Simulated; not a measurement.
# CsNiI3: exchange against the Hubbard U, a fit and a prediction

How does one exchange coupling of CsNiI3 follow the Hubbard U? One row of the series is withheld as a test of the fit.

Main program and level: unnamed code; PBEsol with U = 6 eV on Ni d; plane-wave spin-polarised DFT, collinear, default PAW files, exchange couplings from one run's states.

In doubt: warnings of the run leave room for a lower electronic state (in some of the runs), so energies may not be the lowest and differences between runs may mislead.

### Step 1. Set-up

The structure is hexagonal, space group P6_3/mmc (No. 194). The conventional cell has a = 7.947 Å, b = 7.947 Å, c = 6.657 Å, α = 90.00°, β = 90.00°, γ = 120.00°. Nearest to Cs lie 12 I at 3.97 to 4.10 Å. Nearest to Ni lie 6 I at 2.75 Å. Nearest to I lie 2 Ni at 2.75 Å and 4 Cs at 3.97 to 4.10 Å. Farther neighbours and most contacts between anions are not listed.

### Step 2. The reference run

input.yaml reads:

```yaml
crystal:
  lattice:
    - [7.9469, 0.0, 0.0]
    - [-3.97345, 6.8822172813, 0.0]
    - [0.0, 0.0, 6.6575]
  atoms:
    - { symbol: Cs, position: [0.3333333333, 0.6666666667, 0.75] }
    - { symbol: Cs, position: [0.6666666667, 0.3333333333, 0.25] }
    - { symbol: Ni, position: [0.0, 0.0, 0.0], spin: 1.5 }
    - { symbol: Ni, position: [0.0, 0.0, 0.5], spin: -1.5 }
    - { symbol: I, position: [0.159475, 0.31895, 0.25] }
    - { symbol: I, position: [0.840525, 0.159475, 0.75] }
    - { symbol: I, position: [0.68105, 0.840525, 0.25] }
    - { symbol: I, position: [0.840525, 0.68105, 0.75] }
    - { symbol: I, position: [0.159475, 0.840525, 0.25] }
    - { symbol: I, position: [0.31895, 0.159475, 0.75] }
magnetization:
  spin_polarized: true
kpoints:
  mp_grid: { grid: [4, 4, 4] }
  band_path:
    path:
      - [0.0, 0.0, 0.0]
      - [0.5, 0.0, 0.0]
      - [0.3333333333, 0.3333333333, 0.0]
      - [0.0, 0.0, 0.0]
      - [0.0, 0.0, 0.5]
      - [0.5, 0.0, 0.5]
      - [0.3333333333, 0.3333333333, 0.5]
    npoints: 11
hamiltonian:
  xc: pbesol
  hubbard:
    sites: [{ species: Ni, l: d, u_eff: 6.0, starting_ns: occupation_matrices }]
    projectors: ortho-atomic
scf:
  occupations: { method: fermi_dirac, width: 0.05 }
  lower_state_search: "off"
output:
  write_bands: true
  eigenstates:
    nscf_kmesh: { grid: [4, 4, 4] }
    top_band: c156
    exchange_couplings: { magnetic: [{ species: Ni }] }
checkpoint:
  read: ground.run
```

On the command line:

```bash
$ dft run input.yaml --threads 8 --pin off --max-ram 15360MiB --backend cpu --events-out ev --progress --plain --runs-dir out
```

Numbers of over 12 decimals in the logs are rounded to 6 here.

Output:

```text
[...]
k-point 0 ↑: bands = [... 74 lower, 5.5382, 5.6338, 5.6338, 5.9063, 7.5917, 7.5917, 8.9303, 9.3594, ... 14 higher]
  k-point 1 ↑: bands = [... 74 lower, 5.5982, 5.6827, 5.6827, 5.7472, 7.5708, 7.5708, 8.6683, 9.6973, ... 14 higher]
  k-point 2 ↑: bands = [... 74 lower, 5.4334, 5.4334, 5.6947, 5.6947, 7.5490, 7.5490, 8.9702, 9.1220, ... 14 higher]
  k-point 12 ↓: bands = [... 74 lower, 5.1381, 5.3116, 5.4409, 5.4584, 7.3112, 7.4380, 9.8339, 9.9953, ... 14 higher]
Occupation matrices written to <dir>
[key lines of the parts left out:]
SCF converged after 25 iterations
Magnetization: 0.0000 μB (78.0000 up, 78.0000 down)
Free energy (F): -67378.789656 eV
Fermi energy:    6.534659 eV
```

Run time: 2.5 min. Hardware: 8 threads of Arm Neoverse V2, shared host; peak memory 3.9 GiB.

The state is antiferromagnetic, the couplings are taken by the formula for constrained moments, and E = −Σ J_ij e_i·e_j over ordered pairs of unit vectors. The series follows the Ni–Ni pairs at 3.33 Å that are the strongest in this run. The other runs read the same saved state with another U_eff and converge it again.

### Step 3. The series

| U (eV) | J (meV) | mean-field temperature (K) | largest moment (μB) | cheapest rotation on the mesh | gap |
| --- | --- | --- | --- | --- | --- |
| 3 | -2.521 | 58.7 | 1.34 | negative | open |
| 4.5 | ? | ? | ? | ? | ? |
| 6 | -2.211 | 44.9 | 1.48 | negative | open |
| 7.5 | -2.021 | 38.6 | 1.57 | negative | open |
| 9 | -1.747 | 31.6 | 1.66 | negative | open |

The cheapest rotation is the lowest energy of a small turn of the moments; a negative one marks a state that is not the lowest by its couplings. Wanted: J at U = 4.5 eV.

### Step 4. The fit

As a first guess: antiferromagnetic exchange by virtual hops, direct or through an anion, goes as t²/(U + Δ) in its simplest form, with a hopping t and an offset Δ that U does not change. Then 1/|J| is a straight line in U: 1/|J| = a + b U.

| x = U | y = 1/\|J\| | x − x̄ | y − ȳ | fit |
| --- | --- | --- | --- | --- |
| 3 | 0.3967 | -3.38 | -0.0824 | 0.3846 |
| 6 | 0.4523 | -0.375 | -0.0268 | 0.4685 |
| 7.5 | 0.4948 | 1.12 | 0.0158 | 0.5105 |
| 9 | 0.5724 | 2.62 | 0.0934 | 0.5525 |

With x̄ = 6.375 and ȳ = 0.4790, least squares gives b = Σ(x − x̄)(y − ȳ)/Σ(x − x̄)² = 0.02798 and a = ȳ − b x̄ = 0.3007. At x = 4.5 the line gives y = 0.4266, so J = -2.34 meV.

### Step 5. Outcome

| Property | Result |
| --- | --- |
| J predicted by the fit | -2.34 meV |
| J of the withheld run | -2.36 meV |
| mean-field temperature of the withheld run | 51.3 K |
| largest moment of the withheld run | 1.41 μB |
| its cheapest rotation and gap | negative, open |

What this shows: The fit predicts -2.34 meV, and the withheld run gave -2.36 meV: a miss of under 1 %. The line holds the rows used within 4 % of J. No offset Δ is read from this fit. A straight line in J itself holds these rows as well or better (within 3 %), so the series does not single out the hopping form. In 5 of the 5 runs the program gave no Tyablikov temperature (state not lowest). In every row the state is not the lowest by its own couplings, so another order may lie lower. Where the cheapest rotation is negative the state is not the lowest by its own couplings, or nearly so, and the mean-field temperature can be that of another order; the fit is made on J alone.

To bear in mind: Temperatures are mean-field values for classical spins, which lie above the model's own transition. Against total energies, these couplings put the other orders at 11 meV («ferro ++», self-consistent 12) a magnetic atom above «antiferro +−» (free energies at a smearing of 0.05 eV; pairs out to 10.0 Å, the last 1 Å of which moves the sums by up to 2.2e-4 meV; q in fractions of the reciprocal vectors of the smallest cell). The cell is a database entry; whether it is the phase that this substance takes at low temperature was not checked, so the results belong to this structure alone. The program's own search for lower states was off in the run that this rests on.

[Logs and program files are shortened in this print: banners, set-up blocks, solver, clock and traceback lines can be left out without a mark of their own.]

[Logs are printed without paths, hosts, clocks, repeated set-up lines and the standing remarks that a program may print on its own settings, such as how far it seeks lower states.]

[Hosts, paths, dates, database ids (printed as entryN), source tags and the programs' standing remarks are cut or masked in the printed files.]

[Where a cell is said to come from a database of computed structures, the database is the Materials Project.]
